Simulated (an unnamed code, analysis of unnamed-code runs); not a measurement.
# What V_H adds to the absorption of AlH3 (R-3c)

Aim: the independent-particle absorption of cells with V_H in several charge states. Model: a cell of 64 host atoms with 1 H taken out, relaxed beforehand.

Program: the unnamed code. Level of theory: plane-wave PAW DFT, r2SCAN; independent-particle dielectric function of a defect supercell. Results are calculated unless marked as measured.

**1. Set-up**

The cell holds 63 atoms: 16 Al and 47 H. Its edges and angles: a = 9.364 Å, b = 9.364 Å, c = 9.364 Å, α = 56.5°, β = 56.5°, γ = 56.5°. It derives from AlH3 (space group R-3c). Nearest the centre at fractional (0.375, 0.561, 0.689): Al57 at 1.66 Å, Al25 at 1.66 Å, H30 at 2.35 Å, H13 at 2.35 Å, H28 at 2.38 Å, H23 at 2.39 Å, H42 at 2.39 Å, H31 at 2.40 Å.

The cell's shortest repeat is 8.9 Å.

**2. The defect cell, charge 0, moment 1**

Transitions between the cell's levels are summed on a mesh, with many empty bands, at the relaxed structure of each charge.

abs.q0_M1/input.yaml reads:

```yaml
crystal:
  lattice:
    - [4.43282735, 2.5592941, 7.84086127]
    - [-4.43282735, 2.5592941, 7.84086127]
    - [0.0, -5.11858809, 7.8408613]
  atoms:
    - { symbol: Al, position: [0.24990896007, 0.24928712953, 0.25055966797] }
    - { symbol: Al, position: [0.00087587145, -0.00190556503, -0.00010369575] }
    - { symbol: H, position: [0.19201918608, 0.37309068083, 0.05843659258] }
    - { symbol: H, position: [0.37451074448, 0.05652352466, 0.19349035847] }
    - { symbol: H, position: [0.44267595332, 0.3063892917, 0.12613098478] }
    - { symbol: H, position: [0.12523295002, 0.44195942613, 0.30769971266] }
    - { symbol: H, position: [0.30754987798, 0.12388408365, 0.44297680388] }
    - { symbol: H, position: [0.05671974653, 0.1927350347, 0.37517822727] }
    - { symbol: Al, position: [0.2487374321, 0.24952654855, 0.75114482548] }
    - { symbol: Al, position: [-0.00118815965, 0.00070136951, 0.49889937606] }
    - { symbol: H, position: [0.19224989487, 0.3758251699, 0.55782989372] }
    - { symbol: H, position: [0.37569895042, 0.05817926183, 0.69153961176] }
    - { symbol: H, position: [0.43672681812, 0.31281541947, 0.63342654421] }
    - { symbol: H, position: [0.12020316434, 0.44027571778, 0.81024698338] }
    - { symbol: H, position: [0.30640441814, 0.12397846304, 0.94357011802] }
    - { symbol: H, position: [0.05823460963, 0.18989199409, 0.87314863125] }
    - { symbol: Al, position: [0.24811689243, 0.75082355655, 0.2502954757] }
    - { symbol: Al, position: [-0.00057999775, 0.49855251876, 0.00072362334] }
    - { symbol: H, position: [0.19297797295, 0.87442271478, 0.05680576906] }
    - { symbol: H, position: [0.37322255058, 0.5584920623, 0.19193502779] }
    - { symbol: H, position: [0.44142304065, 0.80708108004, 0.12587919515] }
    - { symbol: H, position: [0.12193952569, 0.94493103469, 0.30543324542] }
    - { symbol: H, position: [0.30178506277, 0.6286663612, 0.4455186064] }
    - { symbol: H, position: [0.05606117077, 0.69298763964, 0.37473046549] }
    - { symbol: Al, position: [0.25402676468, 0.74731276736, 0.74479950353] }
    - { symbol: Al, position: [-0.00034436646, 0.49989850943, 0.50010487784] }
    - { symbol: H, position: [0.19294706912, 0.87369653449, 0.55396703978] }
    - { symbol: H, position: [0.44719737334, 0.80440416245, 0.62149668796] }
    - { symbol: H, position: [0.12833935827, 0.93570102634, 0.80836829043] }
    - { symbol: H, position: [0.31217851368, 0.61649676915, 0.93739880852] }
    - { symbol: H, position: [0.06264636915, 0.68745152116, 0.8702585158] }
    - { symbol: Al, position: [0.74801888554, 0.25020061866, 0.25199421858] }
    - { symbol: Al, position: [0.49911737395, -0.00054647865, 0.00079038781] }
    - { symbol: H, position: [0.69075078578, 0.37703592659, 0.06009354209] }
    - { symbol: H, position: [0.87445221487, 0.05899231626, 0.19105511555] }
    - { symbol: H, position: [0.93959158744, 0.30783792491, 0.12827185857] }
    - { symbol: H, position: [0.62055822041, 0.44164572929, 0.31449915696] }
    - { symbol: H, position: [0.80543260856, 0.12528226967, 0.4437934753] }
    - { symbol: H, position: [0.55592816865, 0.19331647727, 0.37547357643] }
    - { symbol: Al, position: [0.74949149002, 0.24943164425, 0.75146868924] }
    - { symbol: Al, position: [0.50085630327, -0.00027063933, 0.49922438755] }
    - { symbol: H, position: [0.68640994629, 0.37971694378, 0.56250037913] }
    - { symbol: H, position: [0.87334097676, 0.05808065737, 0.69207241013] }
    - { symbol: H, position: [0.94217215158, 0.30742422435, 0.62447150444] }
    - { symbol: H, position: [0.62858416791, 0.43990033159, 0.80974030816] }
    - { symbol: H, position: [0.80927841736, 0.12186641067, 0.94218259665] }
    - { symbol: H, position: [0.55695695215, 0.19164482452, 0.87701352151] }
    - { symbol: Al, position: [0.75015014895, 0.75117549066, 0.24931932993] }
    - { symbol: Al, position: [0.50025411119, 0.49886592841, 0.00060371433] }
    - { symbol: H, position: [0.69229185508, 0.87475608088, 0.05723336335] }
    - { symbol: H, position: [0.87556428838, 0.55801125836, 0.1919837546] }
    - { symbol: H, position: [0.94350471143, 0.80632813819, 0.12465462157] }
    - { symbol: H, position: [0.62694143901, 0.94459498029, 0.30509268485] }
    - { symbol: H, position: [0.80746510386, 0.62517258228, 0.44195806339] }
    - { symbol: H, position: [0.55599642483, 0.69621628911, 0.3763420233] }
    - { symbol: Al, position: [0.74931488669, 0.74993088232, 0.75022824822] }
    - { symbol: Al, position: [0.4948815489, 0.5054419789, 0.50271775757] }
    - { symbol: H, position: [0.69288847497, 0.87538390006, 0.55710328528] }
    - { symbol: H, position: [0.8744824637, 0.55759374492, 0.69246494866] }
    - { symbol: H, position: [0.9415367327, 0.80802271679, 0.62488364381] }
    - { symbol: H, position: [0.62364351452, 0.94239163953, 0.80809764193] }
    - { symbol: H, position: [0.80672385037, 0.62545663476, 0.94269807621] }
    - { symbol: H, position: [0.55667421748, 0.69226516216, 0.87405016862] }
  host:
    repeats: [2, 2, 2]
    atoms:
      - { symbol: Al, position: [0.5, 0.5, 0.5] }
      - { symbol: Al, position: [0.0, 0.0, 0.0] }
      # ... 6 more atoms of the perfect host
basis:
  ecutwfc: 500
  xc_grid: 2
hamiltonian:
  xc: r2scan
kpoints:
  mp_grid: { grid: [1, 1, 1] }
magnetization:
  spin_polarized: true
  initial_magnetization: 1
  spin_locking: { lock_magnetization: hard }
scf:
  occupations: { method: fermi_dirac, width: 0.01 }
  max_iter: 60
  n_extra_bands: 138
output:
  optics:
    e_range: [0.0, 8.0]
    de: 0.025
    sigma: 0.1
    kdotp_interpolation: "off"
    nscf_kmesh: { grid: [2, 2, 2] }
checkpoint:
  read: "../q0_M1.relax_smeared.run"
```

Started as:

```
dft run input.yaml --threads 4 --pin off --max-ram 7536MiB --backend cpu --events-out ev --progress --plain --runs-dir out
```

Numbers of over 12 decimals in the logs are rounded to 6 here.

What it wrote:

```text
[... repeated set-up lines and file paths are left out, and long positions are rounded to six places ...]
Warning: This run holds its total moment fixed (magnetization.spin_locking.lock_magnetization: hard) and mixes its density by anderson or broyden (scf.mixing.algorithm, typed or taken by auto). [...]
scf.n_extra_bands = 138 over 48 filled bands (N_el = 95.0): the run solves 186 bands
Engine: dft, aarch64-unknown-linux-gnu
Pseudopotentials: kind: paw
Pseudopotential: Al, paw, valence charge 3, recommended cutoff 500 eV (meta_gga), Al.paw
Pseudopotential: H, paw, valence charge 1, recommended cutoff 500 eV (meta_gga), H.paw
Functional definition: r2SCAN
  parameter k0 = 0.174
  parameter k1 = 0.065
  parameter a1 = 4.9479
  exchange = r2scan_x(k0 = k0, k1 = k1, a1 = a1)
  correlation = r2scan_c
Crystal: 63 atoms, lattice volume = 533.723 Å³
Basis set: ecut = 500 eV, 13541 PW (Γ), exchange–correlation on 144×144×144 points (8 copies of the dense FFT grid, shifted against one another)
Bands: 186, of which v1, the nominal top of the filled ones, is band 48 counted from 1 (47 counted from 0)
Symmetry: 1 space group operations
Space group: P1 (ITA 1), of the structure as read, at distance tolerance 8.1e-5 Å
Magnetic group: BNS 1.1 (UNI 1), of the structure as read, at distance tolerance 8.1e-5 Å
k-points: 1
Non-local potential: Al, projectors of the file, l = 0: 2, l = 1: 2, l = 2: 1
Non-local potential: H, projectors of the file, l = 0: 2, l = 1: 1
PAW form: soft (Blöchl's): semilocal exchange-correlation on the pseudo side does not see the compensation charge
PAW frozen core: Al, regenerated for the run's functional (the file was generated under x = pbe(κ = 0.804, μ = 0.219515), c = pbe(β = 0.066725))
PAW one-centre angular grid: Al, 302 points (default); XC on 160 Gauss nodes
PAW one-centre angular grid: H, 302 points (default); XC on 160 Gauss nodes
Initial density: read from a saved state, or passed on in memory by an earlier SCF of this step, an earlier step, the calling program or the single point that the run made first
Stability of the state it starts from, as read at its close in the collinear treatment: not read, because the mixer in use, unlike msr1, does not test its closes by its own steps (another_mixer); its run was given moments
Starting moments: Σ|m| = 1 μB on 63 of 63 sites; this step starts from the density that it was given
Initial wavefunctions: those read from a saved state, or passed on in memory by an earlier step or the calling program
Functional: x = r2scan, c = r2scan; τ floored in thin density (d = 2e-4 eV/Å³)
iter 1 solved again at ethr=2.05e-12 eV; its pass at ethr=3.10e-3 eV (dr2=1.95e-9 eV) is discarded
SCF iter   1: F=—  HF=-9397.468228 eV  |F-HF|=—  |Δ(HF+E_count)|=         —  Δρ=3.78e-7 (↑3.75e-7 ↓3.78e-7)  dr2=1.94e-9  dr2_τ=1.85e-11  dr2_m=1.36e-12  M=1.000 μB ∫|m|=1.096 μB  β_m=1.20  ethr=2.05e-12  ⟨swp⟩=15.0  Hψ=2760  notcnv=0  defer=12
preconditioner: auto → Resta (q_TF=auto, 2.046 Å⁻¹)  ε∞=1.9  [insulator: Δε(μ)=0.912 eV  Ē_g=16.605 eV  σ=0.010 eV  W_gap=1.00  n_scr=70 (ndim 8)  ℏωp=15.7 eV  f_vac=0.000  D(μ)=0.00/eV (n_scr^D=0)  ε∞_Penn≈1.9]
spin=Collinear: Resta preconditioning applied to the charge; magnetization (m = ρ↑ − ρ↓) channel mixes plain (no charge-response kernel on spin).
SCF iter   2: F=—  HF=-9397.468228 eV  |F-HF|=—  |Δ(HF+E_count)|=  9.60e-10  Δρ=2.78e-7 (↑2.76e-7 ↓2.78e-7)  dr2=1.02e-9  dr2_τ=1.12e-11  dr2_m=1.84e-13  M=1.000 μB ∫|m|=1.096 μB  β_m=1.20  ethr=2.04e-12  ⟨swp⟩=1.0  Hψ=428  notcnv=0  defer=10  κ⁻¹=1.0e0(r=1)
SCF iter   3: F=—  HF=-9397.468228 eV  |F-HF|=—  |Δ(HF+E_count)|=   1.23e-9  Δρ=6.12e-8 (↑6.12e-8 ↓5.82e-8)  dr2=6.95e-11  dr2_τ=1.16e-11  dr2_m=8.39e-13  M=1.000 μB ∫|m|=1.096 μB  β_m=1.20  ethr=1.08e-12  ⟨swp⟩=2.0  Hψ=205  notcnv=0  defer=10  κ⁻¹=3.7e-2(r=2)
SCF iter   4: F=—  HF=-9397.468228 eV  |F-HF|=—  |Δ(HF+E_count)|=  2.36e-10  Δρ=2.85e-8 (↑2.76e-8 ↓2.85e-8)  dr2=2.37e-11  dr2_τ=2.07e-13  dr2_m=4.66e-14  M=1.000 μB ∫|m|=1.096 μB  β_m=1.20  ethr=1.00e-12  ⟨swp⟩=1.0  Hψ=110  notcnv=0  defer=10  κ⁻¹=1.3e-2(r=3)
SCF iter   5: F=-9397.468228 eV  HF=-9397.468228 eV  |F-HF|=1.64e-11  |Δ(HF+E_count)|=  9.09e-12  Δρ=9.49e-9 (↑9.49e-9 ↓8.61e-9)  dr2=1.77e-12  dr2_τ=8.43e-13  dr2_m=2.58e-14  M=1.000 μB ∫|m|=1.096 μB  ethr=1.00e-12  ⟨swp⟩=10.0  Hψ=1603  notcnv=0
SCF 1 converged in 5 iterations: F = -9397.468228 eV  dr2 = 1.77e-12
[...]
this state was not tested for a lower state beside it, because the mixer in use, unlike msr1, does not test its closes by its own steps (another_mixer; see scf.mixing.algorithm and scf.lower_state_search)
NSCF: frozen V_eff on 8 k-points
SCF converged after 5 iterations
Magnetization: 1.0000 μB (48.0000 up, 47.0000 down)
Absolute magnetization: 1.1046 μB (∫|ρ↑−ρ↓|, with the PAW one-centre terms)
Spin contamination: 0.0034 ħ² per cell (⟨S²⟩ above its minimum at these occupations)
Per-site moments (μB) at R_I (Å): [(9.133143124160958e-5, 0.709128), (0.000100924, 0.706237), (0.000729286, 0.709128), [... 60 left out ...]
Free energy (F): -9397.468228 eV
Harris-Foulkes:  -9397.468228 eV  (|F-HF|=1.64e-11)
Internal energy: -9397.468228 eV  (E = F + TS)
E sigma→0 (E₀):  -9397.468228 eV
Fermi energy:    3.390092 (↑ 3.390146, ↓ 2.340286) eV
--- Per-component energies (eV) ---
  E_band       = -219.560459
  E_kinetic    = 1065.376310
  E_local      = -734.103791  (includes V_loc(G=0)·N_el)
  E_nonlocal   = 212.427351
  E_hartree    = 194.698109
  E_xc         = -1030.804802
  E_vxc        = -1111.057659  (∫ρ·V_xc dr)
  E_paw        = -7594.217356  (= ΣΔE_a)
  E_vpaw       = -87.079364  (= ΣTr[D̂ρ^β])
  E_aug_tail   = -0.022617  (compensation charges beyond the density's cutoff)
  E_vtau       = 45.503098  (kinetic-family band-sum trace: ∫τ·v_τ [+ j·A + Jᵃ·Aᵃ] dr)
  E_ewald      = -1509.859704
  E_core_change = -0.961729  (= ΣΔE_core)
  E_smearing   = -0.000000  (= −TS)
  E_closure    = -0.000000  (closes the sum)
  Σ components = -9397.468228   (vs F -9397.468228, Δ=0.00e0)
--- Band table (eV) ---
  k-point 0 ↑: bands = ["-8.0283", "-5.8659", "-5.8258", "-5.6090", [... 178 left out ...] "22.2482", "22.2610", "22.2765", "22.2997"]
  k-point 0 ↓: bands = ["-7.9934", "-5.8459", "-5.8014", "-5.5823", [... 178 left out ...] "22.2820", "22.2944", "22.2994", "22.3199"]
```

The job ended after 90 s (4 threads of Arm Neoverse V2, shared host; peak memory 2.9 GiB).

In the SCF lines HF is the Harris–Foulkes energy and dr2 the Hartree energy of the density residual, in eV; the loop may stop once dr2 is under the threshold and the program's other checks hold. Hψ counts applications of the Hamiltonian.

**3. The defect cell, charge +1**

abs.qp1/input.yaml differs from abs.q0_M1/input.yaml in the positions (at this state's minimum) and in:

```yaml
total_charge: 1
checkpoint:
  read: "../qp1.relax_smeared.run"
```

Left out against it: magnetization.

What it wrote:

```text
[...]
Crystal: 63 atoms, lattice volume = 533.723 Å³
Basis set: ecut = 500 eV, 13541 PW (Γ), exchange–correlation on 144×144×144 points (8 copies of the dense FFT grid, shifted against one another)
Bands: 185, of which v1, the nominal top of the filled ones, is band 47 counted from 1 (46 counted from 0)
[... 1 set-up line as in the run before ...]
[...]
k-points: 1
[...]
SCF iter   4: F=-9401.376118 eV  HF=-9401.376118 eV  |F-HF|=1.82e-12  |Δ(HF+E_count)|=  5.82e-11  Δρ=7.71e-9  dr2=2.38e-13  dr2_τ=7.48e-13  ethr=1.00e-12  ⟨swp⟩=2.0  Hψ=236  notcnv=0
SCF 1 converged in 4 iterations: F = -9401.376118 eV  dr2 = 2.38e-13
[...]
NSCF: frozen V_eff on 8 k-points
[...]
SCF converged after 4 iterations
Free energy (F): -9401.376118 eV
[...]
Internal energy: -9401.376118 eV  (E = F + TS)
E sigma→0 (E₀):  -9401.376118 eV
Fermi energy:    2.389890 eV
[...]
--- Band table (eV) ---
[...]
```

Wall time 55 s (4 threads); peak memory 2.6 GiB.

**4. The perfect host on the matching mesh**

The host's mesh is the supercell's, unfolded, so that both sums run over the same wave vectors; the defect cells' densities come from the zone centre alone.

abs.host/input.yaml reads:

```yaml
crystal:
  lattice:
    - [2.2164136741, 1.2796470481, 3.9204306345]
    - [-2.2164136741, 1.2796470481, 3.9204306345]
    - [0.0, -2.5592940461, 3.9204306509]
  atoms:
    - { symbol: Al, position: [0.5, 0.5, 0.5] }
    - { symbol: Al, position: [0.0, 0.0, 0.0] }
    - { symbol: H, position: [0.3773282172, 0.75, 0.1226717828] }
    - { symbol: H, position: [0.75, 0.1226717828, 0.3773282172] }
    - { symbol: H, position: [0.8773282172, 0.6226717828, 0.25] }
    - { symbol: H, position: [0.25, 0.8773282172, 0.6226717828] }
    - { symbol: H, position: [0.6226717828, 0.25, 0.8773282172] }
    - { symbol: H, position: [0.1226717828, 0.3773282172, 0.75] }
basis:
  ecutwfc: 500
  xc_grid: 2
hamiltonian:
  xc: r2scan
kpoints:
  mp_grid: { grid: [4, 4, 4] }
scf:
  occupations: { method: fixed }
  n_extra_bands: 16
output:
  optics:
    e_range: [0.0, 8.0]
    de: 0.025
    sigma: 0.1
    kdotp_interpolation: "off"
    nscf_kmesh: { grid: [4, 4, 4] }
```

What it wrote:

```text
[...]
Crystal: 8 atoms, lattice volume = 66.715 Å³
Basis set: ecut = 500 eV, 1671 PW (Γ), exchange–correlation on 72×72×72 points (8 copies of the dense FFT grid, shifted against one another)
Bands: 22, of which v1, the nominal top of the filled ones, is band 6 counted from 1 (5 counted from 0)
Symmetry: 12 space group operations
[...]
k-points: 13 of 64
[...]
SCF iter   1: F=—  HF=-1177.013320 eV  |F-HF|=—  |Δ(HF+E_count)|=         —  Δρ=4.12e-3  dr2=1.10e-2  dr2_τ=3.25e-2  ethr=1.77e-3  ⟨swp⟩=4.4  Hψ=1253  notcnv=0  defer=148
[...]
SCF iter   9: F=-1177.044128 eV  HF=-1177.044128 eV  |F-HF|=1.14e-12  |Δ(HF+E_count)|=  5.23e-12  Δρ=1.13e-8  dr2=5.55e-14  dr2_τ=3.76e-15  ethr=1.00e-12  ⟨swp⟩=7.8  Hψ=1754  notcnv=0
SCF 1 converged in 9 iterations: F = -1177.044128 eV  dr2 = 5.55e-14
[...]
SCF converged after 9 iterations
Free energy (F): -1177.044128 eV
[...]
Internal energy: -1177.044128 eV  (E = F + TS)
E sigma→0 (E₀):  -1177.044128 eV
Fermi energy:    0.824703 eV
[...]
--- Band table (eV; the first three rows and the last of 13) ---
[...]
[... further k-points left out ...]
```

It took 1.9 s on 4 threads; peak memory 0.33 GiB; 6.1 s of CPU time.

**5. Compared**

The mean ε₂ has structure finer than the step of the table below, so its rows give means over 0.25 eV, whole bins alone (the curve runs from 0 to 8 eV). Peaks (eV: height): host 6.350: 15.3, 6.900: 17.1, 7.275: 13.4, 7.625: 10.6; charge 0 6.300: 13.1, 6.875: 14.6, 7.450: 12.0, 7.900: 6.96; charge +1 6.175: 11.3, 6.825: 11.4.

The mean ε₂ by photon energy; means over each step:

```
photon energy (eV)    host  charge 0  charge +1
              0.50       0    1.5e-5          0
              0.75       0     0.161          0
              1.00       0     0.372          0
              1.25       0    7.7e-4          0
              1.50       0         0          0
              1.75       0     0.123          0
              2.00       0     0.404          0
              2.25       0    0.0203          0
              2.50       0     0.508          0
              2.75       0    0.0509          0
              3.00       0     0.152     5.5e-4
              3.25       0     0.308     1.7e-4
              3.50       0     0.393     0.0138
              3.75       0     0.593     0.0383
              4.00       0     0.498      0.105
              4.25  1.7e-4     0.533      0.278
              4.50  0.0167     0.943      0.334
              4.75   0.753      1.80       1.22
              5.00   0.384     0.974      0.571
              5.25  0.0910      1.58      0.863
              5.50    1.32      1.63       2.29
              5.75   0.947      2.25       3.43
              6.00    4.73      6.39       7.09
              6.25    12.0      11.9       9.76
              6.50    9.78      8.23       8.48
              6.75    9.52      8.90       10.4
              7.00    9.87      11.2       9.85
              7.25    11.2      9.23       9.40
              7.50    9.48      10.3       9.28
              7.75    6.86      5.63       6.66
```

**6. Results**

| Quantity | Value |
| --- | --- |
| direct onset of the host (ε₂ over 0.05) | 4.65 eV |
| tallest peaks under the host's onset, charge 0 | 0.90 eV (ε₂ 0.74), 1.93 eV (ε₂ 0.72), 2.52 eV (ε₂ 0.74), 3.67 eV (ε₂ 0.85) |
| tallest peaks under the host's onset, charge plus 1 | 3.90 eV (ε₂ 0.10), 4.38 eV (ε₂ 0.40) |

At charge 0, the defect absorbs under the host's onset, first at 0.90 eV. At charge +1, the defect absorbs under the host's onset, first at 3.90 eV. Heights belong to one defect in 63 atoms, a concentration far above any doping. Independent particles: no excitons, no local fields and no lattice relaxation, on a coarse mesh: a row of peaks from a defect level into a band is a continuum sampled at few points, and ripples above the gap aren't structure. The onset is that of direct transitions, less the broadening. Limits: sampling at the zone centre alone can move energies of charged and open-shell states by tenths of an eV or more in cells of this size; the images are only 8.9 Å apart; r2SCAN makes the gap too small and tends to spread out bound carriers.

[Logs are printed without paths, hosts, clocks, repeated set-up lines and the standing remarks that a program may print on its own settings, such as how far it seeks lower states.]

[Hosts, paths, dates, database ids (printed as entryN), source tags and the programs' standing remarks are cut or masked in the printed files.]

[For some hosts the program warned that the k-mesh of the response run may be too coarse for force constants and the static dielectric constant; such warnings are not shown here.]
